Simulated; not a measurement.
# Liquid Al2O3 at 3000 K (175 atoms): cost and accuracy of settings

Aim: see how far forces, energy, pressure and gap of liquid Al2O3 at 3000 K (175 atoms) move when the settings change, and what each change costs. A setting counts as converged where the r.m.s. difference of forces stays under 1 % of the r.m.s. force.

Calculated with an electronic-structure code; Kohn-Sham DFT, PBE, PAW (set soft_2), plane waves.

Report form: the programs' logs are mostly left out.

## Step 1: The starting structure

The cell holds 175 atoms: 70 Al and 105 O. Its edges and angles: a = 12.870 Å, b = 12.870 Å, c = 12.870 Å, α = 90.0°, β = 90.0°, γ = 90.0°. 175 atoms (70 Al, 105 O) placed at random at 2.78 g/cm³, melted at 4500 K for 20 ps at fixed volume with the Morse and Coulomb pair potential with partial charges (Pedone, Malavasi, Menziani, Cormack and Segre, J. Phys. Chem. B 110, 11780 (2006)). Snapshot at the end of a hold of 20 ps at 3000 K and fixed volume. The starting density is a measured one.

Before any run, some limits are plain. The starting topology of bonds comes from the classical model, and needn't be the one that DFT or experiment would give. Only the Γ point is sampled, in a cell whose shortest periodic width is 13 Å.

## Step 2: Plane-wave single point

The first run fixes the reference, at a cutoff of 420 eV.

input.yaml

```yaml
crystal:
  lattice:
    - [12.8697, 0.0, 0.0]
    - [0.0, 12.8697, 0.0]
    - [0.0, 0.0, 12.8697]
  atoms:
    - { symbol: Al, position: [0.89715, 0.00659, 0.15402] }
    - { symbol: Al, position: [0.05226, 0.05136, 0.93965] }
    - { symbol: Al, position: [0.81807, 0.94595, 0.97491] }
    - { symbol: Al, position: [0.68714, 0.13259, 0.1316] }
    - { symbol: Al, position: [0.57735, 0.60449, 0.13052] }
    - { symbol: Al, position: [0.14237, 0.64315, 0.46493] }
    - { symbol: Al, position: [0.8348, 0.96097, 0.41284] }
    - { symbol: Al, position: [0.73962, 0.33526, 0.30479] }
    - { symbol: Al, position: [0.44132, 0.55706, 0.65066] }
    - { symbol: Al, position: [0.71729, 0.48053, 0.94408] }
    - { symbol: Al, position: [0.34481, 0.37449, 0.04256] }
    - { symbol: Al, position: [0.02786, 0.80972, 0.03624] }
    - { symbol: Al, position: [0.07902, 0.91236, 0.72649] }
    - { symbol: Al, position: [0.96685, 0.51944, 0.55704] }
    - { symbol: Al, position: [0.98527, 0.7692, 0.51484] }
    - { symbol: Al, position: [0.3845, 0.59017, 0.42891] }
    - { symbol: Al, position: [0.74286, 0.59006, 0.33082] }
    - { symbol: Al, position: [0.07105, 0.91604, 0.37761] }
    - { symbol: Al, position: [0.56442, 0.3882, 0.48849] }
    - { symbol: Al, position: [0.7838, 0.81871, 0.72799] }
    - { symbol: Al, position: [0.81662, 0.25185, 0.58837] }
    - { symbol: Al, position: [0.03683, 0.10274, 0.53918] }
    - { symbol: Al, position: [0.58079, 0.73234, 0.73055] }
    - { symbol: Al, position: [0.26448, 0.27779, 0.83121] }
    - { symbol: Al, position: [0.43036, 0.14822, 0.46804] }
    - { symbol: Al, position: [0.30603, 0.90185, 0.29935] }
    - { symbol: Al, position: [0.53348, 0.99847, 0.7251] }
    - { symbol: Al, position: [0.71299, 0.6518, 0.83035] }
    - { symbol: Al, position: [0.20885, 0.72266, 0.59322] }
    - { symbol: Al, position: [0.84446, 0.24651, 0.78459] }
    - { symbol: Al, position: [0.59148, 0.98227, 0.4631] }
    - { symbol: Al, position: [0.67213, 0.11074, 0.92619] }
    [... 137 atom lines left out ...]
    - { symbol: O, position: [0.97424, 0.92975, 0.96107] }
    - { symbol: O, position: [0.20327, 0.9589, 0.68538] }
    - { symbol: O, position: [0.63362, 0.05577, 0.64096] }
    - { symbol: O, position: [0.83477, 0.49418, 0.60839] }
    - { symbol: O, position: [0.5486, 0.35247, 0.79793] }
    - { symbol: O, position: [0.51033, 0.05331, 0.41766] }
kpoints:
  mp_grid: { grid: [1, 1, 1] }
hamiltonian:
  xc: pbe
scf:
  occupations: { method: fermi_dirac, width: 0.025 }
output:
  forces: true
  stress: true
  populations: true
  dos:
    method: { smearing: { sigma: 0.15 } }
    de: 0.1
    projected: { site_lists: { Al: [Al], O: [O] } }
  eigenvalues: true
  write_density: true
  write_potential: true
  volumetric_format: npy
```

The run is started by

```bash
$ dft run input.yaml --threads 4 --pin off --max-ram 8192MiB --backend cpu --events-out ev --progress --plain --runs-dir out
```

Run time: 75 s. Hardware: 4 threads of Arm Neoverse V2, shared host; peak memory 3.2 GiB.

The run gave:

- free energy: -97328.5350 eV
- free energy per atom: -556.1631 eV/atom
- SCF cycles: 12
- pressure: 8.141 GPa
- r.m.s. force component: 3.121 eV/Å
- longest force: 15.62 eV/Å
- Fermi energy: 5.437 eV
- gap (highest filled to lowest empty level): 0.8319 eV
- spilling of the projection: 0.009047

The r.m.s. force component of 3.1 eV/Å and the pressure of 8.1 GPa set the scale for the differences below.

## Step 3: Charge +1 (spin polarised)

One electron is taken out with the atoms held, which probes the frontier levels; spin is allowed.

input.yaml, the sections that differ from step 2:

```yaml
total_charge: 1
scf:
  occupations: { method: fermi_dirac, width: 0.025 }
  lower_state_search: "off"
output:
  forces: true
  stress: true
  populations: intrinsic
  dos:
    method: { smearing: { sigma: 0.15 } }
    de: 0.1
    projected: { site_lists: { Al: [Al], O: [O] } }
  eigenvalues: true
  write_density: true
  write_potential: true
  volumetric_format: npy
magnetization:
  spin_polarized: true
# crystal, kpoints, hamiltonian: as in step 2
```

Wall time 4.2 min (4 threads); peak memory 5.5 GiB.

The program notes that spin was on with no starting moments.

Keys that differ from the reference: magnetization.spin_polarized = true, scf.lower_state_search = "off" and total_charge = 1.

Forces differ from the reference by 100 meV/Å r.m.s., 3.2 % of their size. It took 3.4 times the reference's time (shared host, so rough). The charged cell sits on a uniform background, and 4 levels, counted over both spins, are partly filled, with a moment of 0.95 μB; smearing, self-interaction or a start without moments can each leave the charge so.

Numbers from this run:

```
free energy                             : -97333.4167 eV
free energy per atom                    : -556.1910 eV/atom
SCF cycles                              : 35
pressure                                : 8.409 GPa
r.m.s. force component                  : 3.109 eV/Å
longest force                           : 15.48 eV/Å
Fermi energy                            : 4.739 eV
levels partly filled by over 2 per cent : 4
total moment                            : 0.9455 μB
absolute moment                         : 1.068 μB
```

Length of the force by element and coordination:

| element | coordination | atoms | mean length of the force (eV/Å) | spread | least | most |
| --- | --- | --- | --- | --- | --- | --- |
| Al | all | 70 | 5.40 | 3.01 | 0.631 | 15.5 |
| Al | 3 | 8 | 7.17 | 3.66 | 2.93 | 12.9 |
| Al | 4 | 35 | 5.25 | 2.76 | 0.631 | 15.5 |
| Al | 5 | 23 | 5.18 | 3.10 | 1.34 | 13.7 |
| Al | 6 | 4 | 4.42 | 1.43 | 2.22 | 6.14 |
| O | all | 105 | 4.02 | 2.59 | 0.397 | 13.8 |
| O | 1 | 1 | 11.0 | 0 | 11.0 | 11.0 |
| O | 2 | 26 | 4.58 | 3.01 | 0.397 | 11.3 |
| O | 3 | 62 | 3.79 | 2.21 | 0.827 | 13.8 |
| O | 4 | 16 | 3.57 | 2.53 | 1.34 | 9.76 |

Intrinsic-atomic-orbital charges by element and coordination:

```
element  coordination  atoms  mean charge (e)  spread   least    most
     Al           all     70             1.34  0.0516    1.24    1.48
     Al             3      8             1.41  0.0538    1.30    1.48
     Al             4     35             1.34  0.0449    1.24    1.43
     Al             5     23             1.33  0.0352    1.28    1.39
     Al             6      4             1.29   0.045    1.24    1.35
      O           all    105           -0.884  0.0393  -0.966  -0.794
      O             1      1           -0.924       0  -0.924  -0.924
      O             2     26           -0.901  0.0373  -0.963  -0.794
      O             3     62           -0.883  0.0373  -0.965  -0.820
      O             4     16           -0.861  0.0377  -0.966  -0.814
```

Magnetic moments by element and coordination:

```csv
element,coordination,atoms,mean moment (μB),spread,least,most
Al,all,70,-1.0e-4,1.0e-4,-4.0e-4,0
Al,3,8,0,1.0e-4,-3.0e-4,0
Al,4,35,0,1.0e-4,-2.0e-4,0
Al,5,23,-1.0e-4,1.0e-4,-4.0e-4,0
Al,6,4,-1.0e-4,1.0e-4,-1.0e-4,0
O,all,105,0.0075,0.0164,-2.0e-4,0.112
O,1,1,0.0055,0,0.0055,0.0055
O,2,26,0.0106,0.0238,-1.0e-4,0.112
O,3,62,0.0072,0.0142,-2.0e-4,0.0561
O,4,16,0.0042,0.0063,0,0.0222
```

States in the cell by windows of 1 eV, zero at the Fermi level; the larger projections on atomic orbitals stand beside the total:

```
from (eV)  to (eV)  total up  total down   O p  Al p  Al s
      -10       -9       0.0         0.0   0.0   0.0   0.0
       -9       -8       4.5         4.5   7.0   0.6   1.1
       -8       -7      13.5        13.5  20.5   2.3   3.4
       -7       -6      26.9        26.9  41.0   5.1   6.0
       -6       -5      35.6        35.5  56.0   8.2   4.7
       -5       -4      44.7        44.7  73.2  10.5   3.1
       -4       -3      51.6        51.5  88.8   9.7   1.9
       -3       -2      54.2        54.0  97.5   6.5   1.3
       -2       -1      50.4        50.2  93.7   3.8   0.7
       -1        0      32.9        32.4  61.9   1.8   0.3
        0        1       0.6         2.0   2.4   0.1   0.0
        1        2       2.0         2.0   0.8   1.1   1.5
        2        3       3.6         3.6   1.6   2.0   2.4
        3        4       9.5         9.5   3.8   6.7   5.5
        4        5      13.5        13.5   5.0  10.9   6.9
```

Between -23 and -10 eV lie 210 more states.

The levels nearest the highest filled one (over half full), pooled over k-points and spins:

```
level less the highest filled one (eV)  occupation
                                -0.112       0.991
                                -0.108       0.989
                               -0.0664       0.945
                               -0.0595       0.928
                               -0.0083       0.626
                                     0       0.545
                                  1.19           0
                                  1.19           0
                                  1.83           0
                                  1.83           0
                                  2.18           0
                                  2.19           0
```

Spin density in the ac plane at fractional y = 0.013, with atoms of Al and O within 0.2 Å of it.

Ten even steps from '0' (-0.13 × 1e-2 e/Å³) to '9' (9.09 × 1e-2 e/Å³), each cell a mean:
```
000000000000001101000000000000000000
000000000000000000000000000000000000
000000000000000000000000000000000000
000000000000000000000000000000000000
000000000000000000000000000000000000
000000000000000000000000000000000000
000000000000000000000000000000000000
000000000000000000000000000000000000
000000000000000000000000000000000000
000000000000000000000000000000000000
000000000000000000000000000000000000
000000000000000000000000000000000000
000000000000000000000000000000000000
000000000000000000000000000000000000
000000000000000000000000000000000000
000000000000000000000000000000000000
000000000001101000000000000000000000
000000000004796100000000000000000000
000000000000011000000000000000000000
000000000000000000000000000000000000
011000000000000000000000000000000000
011000011210000000000010100000000000
000000023320001122000143410000000000
000000000000015887100000000000000000
```
Columns run along a (12.9 Å), rows up along c (12.9 Å). Atoms in or near the plane, at fractional coordinates: Al at (0.90, 0.15), Al at (0.53, 0.73), Al at (0.26, 0.53), Al at (0.25, 0.79), O at (0.24, 0.07), O at (0.36, 0.26), O at (0.44, 0.02), O at (0.04, 0.11), O at (0.73, 0.45), O at (0.64, 0.06), O at (0.11, 0.84).

Valence density in the ac plane at fractional y = 0.013, with atoms of Al and O within 0.2 Å of it. It is the smooth field of the valence electrons, not physical close to the nuclei.

Values in e/Å³, 13 rows by 16 columns, each cell a mean:
```
0.2 0.1 0.1 0.1 0.1 0.1 0.6 0.9 0.1 0.1 0.2 0.2 0.3 0.2 0.1 0.3
0.3 2.7 1.6 0.1 0.1 0.1 0.1 0.1 0.4 0.4 0.2 1.4 2.2 0.2 0.0 0.1
0.2 2.4 1.6 0.2 0.1 0.1 0.0 0.1 0.5 0.5 0.1 0.5 0.6 0.1 0.0 0.0
0.3 0.1 0.3 0.7 0.2 0.1 0.2 0.2 0.1 0.2 0.3 0.2 0.3 0.1 0.1 0.3
3.2 0.2 0.2 0.6 0.2 0.1 1.5 1.6 0.2 0.8 1.5 0.3 0.3 0.2 0.2 2.6
0.6 0.2 0.2 0.1 0.1 0.1 0.4 0.4 0.1 0.2 0.3 0.1 0.1 0.1 0.1 0.5
0.2 1.4 1.9 0.3 0.1 0.2 0.1 0.2 0.4 0.1 0.3 2.2 1.1 0.1 0.1 0.1
0.2 0.4 0.4 0.1 0.1 0.1 0.1 0.7 1.9 0.3 0.4 2.5 1.4 0.2 0.5 0.9
0.2 0.1 0.2 0.1 0.1 0.5 0.4 0.2 0.3 0.2 0.1 0.1 0.1 0.1 0.3 0.6
0.0 0.1 0.5 0.3 0.3 4.1 2.5 0.3 0.1 0.4 0.4 0.1 0.1 0.2 0.2 0.1
0.7 0.5 0.2 0.1 0.1 0.5 0.4 0.2 0.2 0.1 0.2 0.1 0.0 0.2 0.1 0.2
4.3 2.3 0.3 2.1 1.8 0.2 0.3 0.3 0.1 0.6 2.0 0.4 0.1 0.2 0.1 0.5
0.4 0.3 0.2 2.2 2.1 0.2 2.2 3.5 0.3 1.0 3.5 0.5 0.3 0.5 0.2 0.2
```
Columns run along a (12.9 Å), rows up along c (12.9 Å). Atoms in or near the plane, at fractional coordinates: Al at (0.90, 0.15), Al at (0.53, 0.73), Al at (0.26, 0.53), Al at (0.25, 0.79), O at (0.24, 0.07), O at (0.36, 0.26), O at (0.44, 0.02), O at (0.04, 0.11), O at (0.73, 0.45), O at (0.64, 0.06), O at (0.11, 0.84).

## Step 4: Functional PBEsol

PBEsol restores the gradient expansion of exchange for slowly varying densities and usually gives shorter bonds in solids than PBE.

This step: Kohn-Sham DFT, PBEsol, PAW (set soft_2), plane waves.

input.yaml, the sections that differ from step 3:

```yaml
hamiltonian:
  xc: pbesol
scf:
  occupations: { method: fermi_dirac, width: 0.025 }
output:
  forces: true
  stress: true
  populations: true
  dos:
    method: { smearing: { sigma: 0.15 } }
    de: 0.1
    projected: { site_lists: { Al: [Al], O: [O] } }
  eigenvalues: true
# crystal, kpoints: as in step 3
# total_charge: removed
# magnetization: removed
```

Wall time 76 s (4 threads); peak memory 3.2 GiB; 4.9 min of CPU time.

Forces differ from the reference by 58 meV/Å r.m.s., 1.9 % of their size; the pressure by -3.3 GPa and the gap by -0.036 eV.

## Step 5: Support functions medium

The cell is solved in localised support functions. Besides, the program derives a nominal cutoff of 464 eV for this run, against the reference's 420.

This step: Kohn-Sham DFT, PBE, PAW (set soft_2), localised support functions (medium).

input.yaml, the sections that differ from step 4:

```yaml
hamiltonian:
  xc: pbe
scf:
  occupations: { method: fermi_dirac, width: 0.025 }
  eigensolver: { kind: { support_functions: { accuracy: medium } } }
  max_iter: 150
output:
  forces: true
  stress: true
  populations: true
  dos:
    method: { smearing: { sigma: 0.1 } }
    de: 0.1
    projected: { site_lists: { Al: [Al], O: [O] } }
  eigenvalues: true
# crystal, kpoints: as in step 4
```

Run time: 4.3 min. Hardware: 4 threads; peak memory 4.6 GiB; 17 min of CPU time.

The program notes that the band table was not solved further than the SCF left it and it switched symmetry off.

Keys that differ from the reference: support_functions.accuracy = "medium" and scf.max_iter = 150.

Forces differ from the reference by 1.1 meV/Å r.m.s., 0.035 % of their size, well within a tolerance of 1 %; the energy by -4.3 meV/atom. It took 4.3 min and 16 cycles; the reference's time can't be set against it, since the two runs asked for unlike analyses.

## Step 6: Dispersion D3(BJ)

Semilocal functionals miss long-range dispersion, so a term for it is added. Such a term doesn't depend on the density, so the levels stay.

This step: Kohn-Sham DFT, PBE+D3(BJ), PAW (set soft_2), plane waves.

input.yaml, the sections that differ from step 5:

```yaml
hamiltonian:
  xc: pbe
  dispersion: d3bj
scf:
  occupations: { method: fermi_dirac, width: 0.025 }
output:
  forces: true
  stress: true
  populations: true
  dos:
    method: { smearing: { sigma: 0.08 } }
    de: 0.1
    projected: { site_lists: { Al: [Al], O: [O] } }
  eigenvalues: true
# crystal, kpoints: as in step 5
```

It took 73 s on 4 threads; peak memory 3.2 GiB; 4.7 min of CPU time.

Forces differ from the reference by 9.7 meV/Å r.m.s., 0.31 % of their size; the pressure by -2.2 GPa.

## Step 7: All settings compared

Each row is set against the plane-wave reference (Kohn-Sham DFT, PBE, PAW (set soft_2), plane waves; r.m.s. force component 3.12 eV/Å). Energies are set beside the reference only for runs with its functional, potentials and electron count. Times are for 4 threads of Arm Neoverse V2, shared host. The reference's time includes grids, which some other runs skip.

```csv
run,"Δ force, r.m.s. (meV/Å)",share of r.m.s. force (%),Δ energy (meV/atom),Δ pressure (GPa),Δ gap (eV),cycles,time,host memory (GiB)
reference,-,-,-,-,-,12,75 s,3.2
charge +1 (spin polarised),99.6,3.19,-,-,-,35,4.2 min,5.5
functional PBEsol,57.8,1.85,-,-3.27,-0.0363,13,76 s,3.2
support functions medium,1.10,0.0352,-4.33,2.0e-4,2.0e-4,16,4.3 min,4.6
dispersion D3(BJ),9.67,0.310,-,-2.24,0,12,73 s,3.2
```

(Continued in part 2 of 2.)

[Logs are printed without paths, hosts, clocks, repeated set-up lines and the standing remarks that a program may print on its own settings, such as how far it seeks lower states.]

[Hosts, paths, dates, database ids (printed as entryN), source tags and the programs' standing remarks are cut or masked in the printed files.]
